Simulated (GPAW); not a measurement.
Computed results, one entry a study.

```xyz
2
Lattice="0.000 3.661 3.661 3.661 0.000 3.661 3.661 3.661 0.000" Properties=species:S:1:pos:R:3 pbc="T T T" subject="CsBr (Fm-3m): one start, several treatments of the self-energy" method="DFT, LDA, plane waves, PAW (and 3 further levels or steps)" program="GPAW 26.7.0" settings_of_one_run="cutoff 450 eV, GPAW PAW setups 1.2.1 data release, 4×4×4 k-mesh, nbands 340" cost="6 runs, 7.8 min in all on 4 MPI ranks of Arm Neoverse V2, shared host (the runs of this entry)" notes="The cell and positions are those that the Materials Project relaxed with its own functionals (PBE, PBE+U or r2SCAN), kept fixed. This is not the form that CsBr usually takes at ambient conditions. Limits: no spin-orbit coupling. Bands and cutoff are finite, so the gap is not at the basis limit. The miss can reach some tenths of an eV and take either sign; the mesh is an error of its own. The program warns of a poor linear fit in the extrapolation of some level, so the extrapolated values are rough." g0w0_godby_needs_plasmon_pole="6.382 eV" one_shot_hse06="5.421 eV" g0w0_extrapolated_in_the_cutoff="6.730 eV" one_shot_pbe0="6.198 eV" g0w0_full_frequency_hilbert_transform="6.398 eV" known_limits="not at the basis limit; no spin-orbit coupling"
Cs    0.000    0.000    0.000
Br    3.661    3.661    3.661
```

[Paths, hosts, dates, memory and timing lines, banners, echoed tables and standing remarks are left out of the program output.]

[Logs are printed without paths, hosts, clocks, repeated set-up lines and the standing remarks that a program may print on its own settings, such as how far it seeks lower states.]

[Runs of the session that timed out or met a known fault of the program may be left out.]

[Hosts, paths, dates, database ids (printed as entryN), source tags and the programs' standing remarks are cut or masked in the printed files.]
